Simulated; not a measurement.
System: LaTaN2O (C2/m).

```xyz
10
Lattice="3.9835 -4.0354 0.0000 3.9835 4.0354 0.0000 -3.9577 0.0000 4.1501" Properties=species:S:1:pos:R:3 pbc="T T T"
La   -0.0179    0.0000    2.1037
La    4.0271    0.0000    2.0464
Ta    1.9917    2.0177    0.0000
Ta    1.9917   -2.0177    0.0000
N     2.0046    2.1694    2.0750
N     2.4690    0.0000    0.1306
N     2.0046   -2.1694    2.0750
N     1.5402    0.0000    4.0194
O     3.9835   -2.5092    0.0000
O     3.9835    2.5092    0.0000
```

The cell and positions are those that the Materials Project relaxed with its own functionals (PBE, PBE+U or r2SCAN), kept fixed. At the settings of the band run the largest force is still 0.11 eV/Å. Spin-orbit coupling is left out unless a run names it. PAW set soft_2, made with PBE.

Gaps computed with an electronic-structure code without a self-energy: LDA 0.58 eV, r2SCAN 1.00 eV and PBE0 2.36 eV. The mean ε∞ by LDA perturbation theory is 12.25.

**Question.** Estimate the G0W0@LDA gap with 4×4×4 mesh, 731 empty bands, screening to 180 eV, default PAW files.

About 1.40 eV: on its mesh the run moves the gap from 0.58 eV by +0.82 eV. A band edge moves to another state on the way. Among the scalar-relativistic levels given, r2SCAN is nearest (−0.40 eV). One-shot corrections scale roughly with one over ε∞, here 0.08. Bands and cutoff are finite, so the gap is not at the basis limit. The miss can reach some tenths of an eV and take either sign; the mesh is an error of its own. The 4×4×4 mesh is coarse for this cell (its supercell is 23 Å along the shortest edge). The RPA ε∞ on it, from the LDA start, is 8.71, 16.66 and 21.39; such meshes misread the long-range screening, most where the gap is narrow. Empty 4f levels lie among the conduction bands. Their place in the start is unsure; it enters the screening, and the edge itself where they lie low. The many-body steps are scalar-relativistic: spin-orbit coupling is not in them.

Wall times in the study that this comes from, which may hold more runs than are used here (LaTaN2O, 10 atoms), all on 1 × NVIDIA H100 80GB HBM3 (shared by up to 6 runs) with 3 threads of AMD EPYC 7R13 (Zen 3), shared host:

| run | level | k-mesh | cutoff | empty bands | screening cutoff | frequencies | wall time |
| --- | --- | --- | --- | --- | --- | --- | --- |
| SCF and bands | LDA | 6×6×6 | 420 eV | – | – | – | 15 s |
| G0W0 | LDA | 4×4×4 | 420 eV | 731 | 180 eV | contour deformation | 2.3 min |
| SCF and bands | r2SCAN | 6×6×6 | 500 eV | – | – | – | 15 s |
| dielectric response | LDA | 4×4×6 | 420 eV | – | – | – | 1.8 min |
| SCF and bands | PBE0 | 4×4×4 | 420 eV | – | – | – | 73 s |

[Paths, hosts, dates, memory and timing lines, banners, echoed tables and standing remarks are left out of the program output.]

[Logs are printed without paths, hosts, clocks, repeated set-up lines and the standing remarks that a program may print on its own settings, such as how far it seeks lower states.]

[Runs of the session that timed out or met a known fault of the program may be left out.]

[Cells called generated may have been cut or substituted from an entry of the Crystallography Open Database or the Materials Project.]

[Hosts, paths, dates, database ids (printed as entryN), source tags and the programs' standing remarks are cut or masked in the printed files.]
